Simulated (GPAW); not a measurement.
# How CaF2 (Fluorite) absorbs and reflects light

Aim: the dielectric function of CaF2 (Fluorite), and the optical constants that follow from it.

Method: DFT, PBE, plane-wave PAW (GPAW data sets), scalar-relativistic, RPA, optical limit, in GPAW 26.7.0.

### Step 1. Starting point

It takes space group Fm-3m (No. 225, cubic). Conventional cell: a = 5.462 Å, b = 5.462 Å, c = 5.462 Å, α = 90.00°, β = 90.00°, γ = 90.00°. Nearest to Ca lie 8 F at 2.37 Å. Nearest to F lie 4 Ca at 2.37 Å. Farther neighbours and most contacts between anions are not listed.

### Step 2. Ground state

First the ground state: is it a metal or has it a gap?

This step: DFT, PBE, plane-wave PAW (GPAW data sets), scalar-relativistic, ground state (GPAW 26.7.0).

gs.py reads:

```python
from ase import Atoms
from ase.dft.bandgap import bandgap
from gpaw import GPAW, PW, FermiDirac

atoms = Atoms(['Ca', 'F', 'F'],
              cell=[[0.000000000000, 2.731000000000, 2.731000000000],
                    [2.731000000000, 0.000000000000, 2.731000000000],
                    [2.731000000000, 2.731000000000, 0.000000000000]],
              scaled_positions=[[0.000000000000, 0.000000000000, 0.000000000000],
                                [0.750000000000, 0.750000000000, 0.750000000000],
                                [0.250000000000, 0.250000000000, 0.250000000000]],
              pbc=[True, True, True])
atoms.calc = GPAW(mode=PW(500), xc='PBE', kpts={'size': (7, 7, 7), 'gamma': True},
                  occupations=FermiDirac(0.05), maxiter=150, txt='gs.txt')
print('energy (eV)', atoms.get_potential_energy())
print('Fermi level (eV)', atoms.calc.get_fermi_level())
print('valence electrons', atoms.calc.get_number_of_electrons())
print('gap (eV)', bandgap(atoms.calc, output=None)[0])
print('direct gap (eV)', bandgap(atoms.calc, direct=True, output=None)[0])
atoms.calc.write('gs.gpw')
```

On the command line:

```sh
OMP_NUM_THREADS=1 python gs.py
```

Numbers of over 12 decimals in the logs are rounded to 6 here.

What it wrote:

```text
__  _  _
 | _ |_)|_||  |
 |__||  | ||/\| - 26.7.0

Versions:
  Python: 3.12.14
  ASE:    3.29.0
  Numpy:  2.5.5
  Scipy:  1.18.1
  Libxc:  7.0.0

Input parameters:
  mode=PW(ecut=500.0),
  kpts=MonkhorstPack(size=(7, 7, 7), gamma=True),
  maxiter=150,
  occupations=Occupations(name='fermi-dirac', width=0.05, fixmagmom=False),
  xc=XC(name='PBE')

Diagonalizing LCAO Hamiltonian
Converting LCAO to pw mode

                    F

           F

       Ca

Atoms  # Å, Bohr magnetons
|   | symbol |        x |        y |        z |    initial magnetic moments |
| 0 |     Ca | 0.000000 | 0.000000 | 0.000000 | ( 0.0000,  0.0000,  0.0000) |
| 1 |      F | 4.096500 | 4.096500 | 4.096500 | ( 0.0000,  0.0000,  0.0000) |
| 2 |      F | 1.365500 | 1.365500 | 1.365500 | ( 0.0000,  0.0000,  0.0000) |

Unit cell  # Å
| periodic |        x |        y |        z |  lengths |    angles |
|      yes | 0.000000 | 2.731000 | 2.731000 | 3.862217 | 60.000000 |
|      yes | 2.731000 | 0.000000 | 2.731000 | 3.862217 | 60.000000 |
|      yes | 2.731000 | 2.731000 | 0.000000 | 3.862217 | 60.000000 |

Number of symmetries: 48
Symmetry operations  # r_c * U_cc + t_c -> r_c
|    | kind |            matrix            |
|  0 |  σ   |  1, 0, 0,  1, 0,-1,  1,-1, 0 |
|  1 |  C2  |  1, 0, 0,  1,-1, 0,  1, 0,-1 |
|  2 |  E   |  1, 0, 0,  0, 1, 0,  0, 0, 1 |
|  3 |  σ   |  1, 0, 0,  0, 0, 1,  0, 1, 0 |
|  4 |  C4  |  1, 0,-1,  1, 0, 0,  1,-1, 0 |
|  5 |  S6  |  1, 0,-1,  1,-1, 0,  1, 0, 0 |
|  6 |  σ   |  1, 0,-1,  0, 1,-1,  0, 0,-1 |
|  7 |  C3  |  1, 0,-1,  0, 0,-1,  0, 1,-1 |
|  8 |  S6  |  1,-1, 0,  1, 0, 0,  1, 0,-1 |
|  9 |  C4  |  1,-1, 0,  1, 0,-1,  1, 0, 0 |
| 10 |  C3  |  1,-1, 0,  0,-1, 1,  0,-1, 0 |
| 11 |  σ   |  1,-1, 0,  0,-1, 0,  0,-1, 1 |
| 12 |  σ   |  0, 1, 0,  1, 0, 0,  0, 0, 1 |
| 13 |  C4  |  0, 1, 0,  0, 1,-1, -1, 1, 0 |
| 14 |  C3  |  0, 1, 0,  0, 0, 1,  1, 0, 0 |
| 15 |  S6  |  0, 1, 0, -1, 1, 0,  0, 1,-1 |
| 16 |  C2  |  0, 1,-1,  1, 0,-1,  0, 0,-1 |
| 17 |  σ   |  0, 1,-1,  0, 1, 0, -1, 1, 0 |
| 18 |  S4  |  0, 1,-1,  0, 0,-1,  1, 0,-1 |
| 19 |  C4  |  0, 1,-1, -1, 1, 0,  0, 1, 0 |
| 20 |  C3  |  0, 0, 1,  1, 0, 0,  0, 1, 0 |
| 21 |  σ   |  0, 0, 1,  0, 1, 0,  1, 0, 0 |
| 22 |  S6  |  0, 0, 1,  0,-1, 1, -1, 0, 1 |
| 23 |  C4  |  0, 0, 1, -1, 0, 1,  0,-1, 1 |
| 24 |  S4  |  0, 0,-1,  1, 0,-1,  0, 1,-1 |
| 25 |  C3  |  0, 0,-1,  0, 1,-1,  1, 0,-1 |
| 26 |  C2  |  0, 0,-1,  0,-1, 0, -1, 0, 0 |
| 27 |  S6  |  0, 0,-1, -1, 0, 0,  0,-1, 0 |
| 28 |  S4  |  0,-1, 1,  1,-1, 0,  0,-1, 0 |
| 29 |  C4  |  0,-1, 1,  0, 0, 1, -1, 0, 1 |
| 30 |  C2  |  0,-1, 1,  0,-1, 0,  1,-1, 0 |
| 31 |  σ   |  0,-1, 1, -1, 0, 1,  0, 0, 1 |
| 32 |  C3  |  0,-1, 0,  1,-1, 0,  0,-1, 1 |
| 33 |  S6  |  0,-1, 0,  0, 0,-1, -1, 0, 0 |
| 34 |  S4  |  0,-1, 0,  0,-1, 1,  1,-1, 0 |
| 35 |  C2  |  0,-1, 0, -1, 0, 0,  0, 0,-1 |
| 36 |  C2  | -1, 1, 0,  0, 1, 0,  0, 1,-1 |
| 37 |  S6  | -1, 1, 0,  0, 1,-1,  0, 1, 0 |
| 38 |  S4  | -1, 1, 0, -1, 0, 1, -1, 0, 0 |
| 39 |  C3  | -1, 1, 0, -1, 0, 0, -1, 0, 1 |
| 40 |  S6  | -1, 0, 1,  0, 0, 1,  0,-1, 1 |
| 41 |  C2  | -1, 0, 1,  0,-1, 1,  0, 0, 1 |
| 42 |  C3  | -1, 0, 1, -1, 1, 0, -1, 0, 0 |
| 43 |  S4  | -1, 0, 1, -1, 0, 0, -1, 1, 0 |
| 44 |  C2  | -1, 0, 0,  0, 0,-1,  0,-1, 0 |
| 45 |  i   | -1, 0, 0,  0,-1, 0,  0, 0,-1 |
| 46 |  σ   | -1, 0, 0, -1, 1, 0, -1, 0, 1 |
| 47 |  C2  | -1, 0, 0, -1, 0, 1, -1, 1, 0 |

BZ-sampling:
  Number of BZ points: 343
  Number of IBZ points: 20

  Monkhorst-Pack size: [7, 7, 7]
  Monkhorst-Pack shift: [0, 0, 0]

K-points  # in reciprocal-cell coordinates
|     |                                coordinates |     weight |
|   0 | (  0.00000000,   0.00000000,   0.00000000) | 0.00291545 |
|   1 | (  0.14285714,   0.14285714,   0.00000000) | 0.01749271 |
|   2 | (  0.14285714,   0.14285714,   0.14285714) | 0.02332362 |
|   3 | (  0.28571429,   0.14285714,   0.14285714) | 0.03498542 |
|   4 | (  0.28571429,   0.28571429,   0.00000000) | 0.01749271 |
|   5 | (  0.28571429,   0.28571429,   0.14285714) | 0.06997085 |
|   6 | (  0.28571429,   0.28571429,   0.28571429) | 0.02332362 |
|   7 | (  0.42857143,  -0.28571429,  -0.28571429) | 0.03498542 |
|   8 | (  0.42857143,   0.28571429,  -0.42857143) | 0.13994169 |
|   9 | (  0.42857143,   0.28571429,  -0.28571429) | 0.06997085 |
| ... |                                            |            |
|  19 | (  0.42857143,   0.42857143,   0.42857143) | 0.02332362 |

Plane wave coefficients: 1047
Cutoff: 500.0 eV

Spin-components: 1 (collinear spins)
Bands:           13
Projectors:      15
Spin-degeneracy: 2
Datatype:        complex128

Parallelization:
  kpt:    1
  domain: 1
  band:   1

Density:
  Valence electrons: 24.0
  Components: 1
  Grid points: [20 20 20]
  Charge: 0.0  # |e|

Potential:
  Grid points: [20 20 20]

species:
  Ca:
    name:    Calcium
    id:
    Z:       20.0
    valence: 10
    core:    10
    charge:  0.0  # [|e|]
    compensation charges:
      type: gauss
      rc: 0.37  # [Å]
      lmax: 2
    cutoffs:
      filter: 2.10  # [Å]
      core: 1.17  # [Å]
    projectors
    | kind |    occ | energy [eV] | rcut [Å] |
    |   3s |  2.000 |     -47.086 |    1.175 |
    |   4s |  2.000 |      -3.766 |    1.175 |
    |   3p |  6.000 |     -28.008 |    1.154 |
    |    p |        |      -0.797 |    1.154 |
    |    d |        |       0.000 |    0.937 |

    Using partial waves for Ca as LCAO basis

  F:
    name:    Fluorine
    id:
    Z:       9.0
    valence: 7
    core:    2
    charge:  0.0  # [|e|]
    compensation charges:
      type: gauss
      rc: 0.20  # [Å]
      lmax: 2
    cutoffs:
      filter: 1.14  # [Å]
      core: 0.74  # [Å]
    projectors
    | kind |    occ | energy [eV] | rcut [Å] |
    |   2s |  2.000 |     -29.898 |    0.635 |
    |   2p |  5.000 |     -11.110 |    0.635 |
    |    s |        |      -2.687 |    0.635 |
    |    p |        |      16.102 |    0.635 |
    |    d |        |       0.000 |    0.635 |

    Using partial waves for F as LCAO basis

Reference energy: -23939.030803  # eV

eigensolver:
  PPCG
  Converge bands: occupied
  niter=2

density mixing:
  MSR1-Mixer
  Pratt-step length: 0.05
  Maximum mixing coefficient: 0.75
  Old densities: 10
  SVD Regularization: 0.005
  Good broyden scale: 1.0
  Trust region scale: 1.0
  Backstep threshold: 4.0
  History deletion threshold: 6.0
  Fourier metric: weight=20.0, sigma=0.015

occupation numbers:
  Fermi-Dirac:
    width: 0.0500  # eV

poisson solver:
  ecut: 4000.0  # eV

xc functional:
  name: PBE with 2 nearest neighbor stencil

convergence criteria:
- Maximum [total energy] change in last 3 cyles: 0.0005 eV / valence electron
- Maximum integral of absolute [dens]ity change: 0.0001 electrons / valence electron
- Maximum integral of absolute [eigenst]ate change: 4e-08 eV^2 / valence electron
maximum number of iterations: 150

SCF iterations
|iter     |      energy | eigst |  dens |
|iter:   1||  -17.868098 | -0.12 |       |
|iter:   2||  -17.662357 | -1.77 | -1.13 |
|iter:   3||  -17.075186 | -0.46 | -1.17 |
|iter:   4||  -17.100255 | -2.30 | -1.58 |
|iter:   5||  -17.116208 | -3.24 | -1.90 |
|iter:   6||  -17.116508 | -4.45 | -2.94 |
|iter:   7||  -17.116550c| -5.71 | -3.33 |
|iter:   8||  -17.116550c| -6.91 | -4.41c|
|iter:   9||  -17.116550c| -8.12c| -4.93c|

Converged in 9 steps
SCF loop duration: 2.049 s (0.228 s/step)
Energy contributions relative to reference atoms: (reference = -23939.030803)

Energy contributions:
  Kinetic:          20.387240
  Coulomb:         -18.599997
  Zero:             -0.115203
  External:          0.000000
  Xc:              -18.788590
  Entropy:          -0.000000
  Spinorbit:         0.000000
  ----------------------------
  Free energy:     -17.116550
  Extrapolated:    -17.116550

dipole moment: (-18.015191, -18.015191, -18.015191)  # |e|*Ang

Fermi level: 3.250
Eigenvalues  # (at kpt = [0.000, 0.000, 0.000])
| band index |      eig [eV] | occ [0-2] |
|          0 |       -35.067 |     2.000 |
|        ... |               |           |
|          4 |       -16.033 |     2.000 |
|          5 |       -16.033 |     2.000 |
|          6 |        -1.135 |     2.000 |
|          7 |        -1.134 |     2.000 |
|          8 |        -1.134 |     2.000 |
|          9 |         0.716 |     2.000 |
|         10 |         0.718 |     2.000 |
|         11 |         0.718 |     2.000 |
|         12 |         8.244 |     0.000 |

Gap: 7.309 eV
Transition (v -> c):
  (s=0, k=15, n=11, [0.43, 0.43, -0.14]) -> (s=0, k=0, n=12, [0.00, 0.00, 0.00])
Direct/indirect transitions are different
Direct gap: 7.526 eV
Transition at: (s=0, k=0, n=11, [0.00, 0.00, 0.00])

--- standard output ---
energy (eV) -17.116550
Fermi level (eV) 3.250222
valence electrons 24.0
gap (eV) 7.309332
direct gap (eV) 7.525954
```

Elapsed: 4.8 s, on 1 thread of AMD EPYC 9R14 (Zen 4), shared host; peak memory 0.14 GiB.

Numbers from this step:

```
energy                 : -17.12 eV
Fermi energy           : 3.250 eV
gap on the k-mesh      : 7.309 eV
direct gap on the mesh : 7.526 eV
electrons              : 24
```

There is a gap, 7.31 eV on this mesh (points off the mesh can give less), so no carriers' term is needed.

### Step 3. Bands for the response

At the fixed density, many empty bands are solved on the mesh of the response, since the spectrum sums over them.

This step: DFT, PBE, plane-wave PAW (GPAW data sets), scalar-relativistic, bands at fixed density (GPAW 26.7.0).

nscf.py reads:

```python
from ase.dft.bandgap import bandgap
from gpaw import GPAW, FermiDirac

calc = GPAW('gs.gpw').fixed_density(kpts={'size': (9, 9, 9), 'gamma': True}, nbands=39, convergence={'bands': 33},
                                    occupations=FermiDirac(0.001), txt='nscf.txt')
print('gap (eV)', bandgap(calc, output=None)[0])
print('direct gap (eV)', bandgap(calc, direct=True, output=None)[0])
print('top band over the Fermi level (eV)', min(calc.get_eigenvalues(kpt=k)[32] for k in range(len(calc.get_ibz_k_points()))) - calc.get_fermi_level())
calc.write('full.gpw', mode='all')
```

On the command line:

```sh
OMP_NUM_THREADS=1 python nscf.py
```

What it wrote:

```text
Diagonalizing LCAO Hamiltonian
Converting LCAO to pw mode
convergence criteria:
- Maximum integral of absolute [eigenst]ate change: 4e-08 eV^2 / valence electron
maximum number of iterations: 150

SCF iterations
|iter     |      energy | eigst |  dens |
|iter:   1||             | +3.32 |       |
|iter:   2||             | +1.69 |       |
|iter:   3||             | +0.55 |       |
|iter:   4||             | -0.47 |       |
|iter:   5||             | -1.40 |       |
|iter:   6||             | -2.22 |       |
|iter:   7||             | -3.17 |       |
|iter:   8||             | -4.04 |       |
|iter:   9||             | -5.09 |       |
|iter:  10||             | -5.99 |       |
|iter:  11||             | -7.00 |       |
|iter:  12||             | -7.59c|       |
SCF steps: 12
  __  _  _
 | _ |_)|_||  |
 |__||  | ||/\| - 26.7.0

Versions:
  Python: 3.12.14
  ASE:    3.29.0
  Numpy:  2.5.5
  Scipy:  1.18.1
  Libxc:  7.0.0

Input parameters:
  mode=PW(ecut=500.0),
  convergence={'bands': 33},
  gpts=array([20, 20, 20]),
  kpts=MonkhorstPack(size=(9, 9, 9), gamma=True),
  maxiter=150,
  nbands=39,
  occupations=Occupations(name='fermi-dirac', width=0.001, fixmagmom=False),
  parallel={},
  xc=XC(name='PBE')

--- standard output ---
gap (eV) 7.296849
direct gap (eV) 7.525954
top band over the Fermi level (eV) 31.629425
```

The job ended after 13 s (1 thread; peak memory 0.18 GiB).

This step gave:

- gap on the k-mesh: 7.297 eV

[end of part 1 of 2]

[Machine, clock and banner lines and Python warnings are left out of the logs.]

[Logs are printed without paths, hosts, clocks, repeated set-up lines and the standing remarks that a program may print on its own settings, such as how far it seeks lower states.]

[Hosts, paths, dates, database ids (printed as entryN), source tags and the programs' standing remarks are cut or masked in the printed files.]
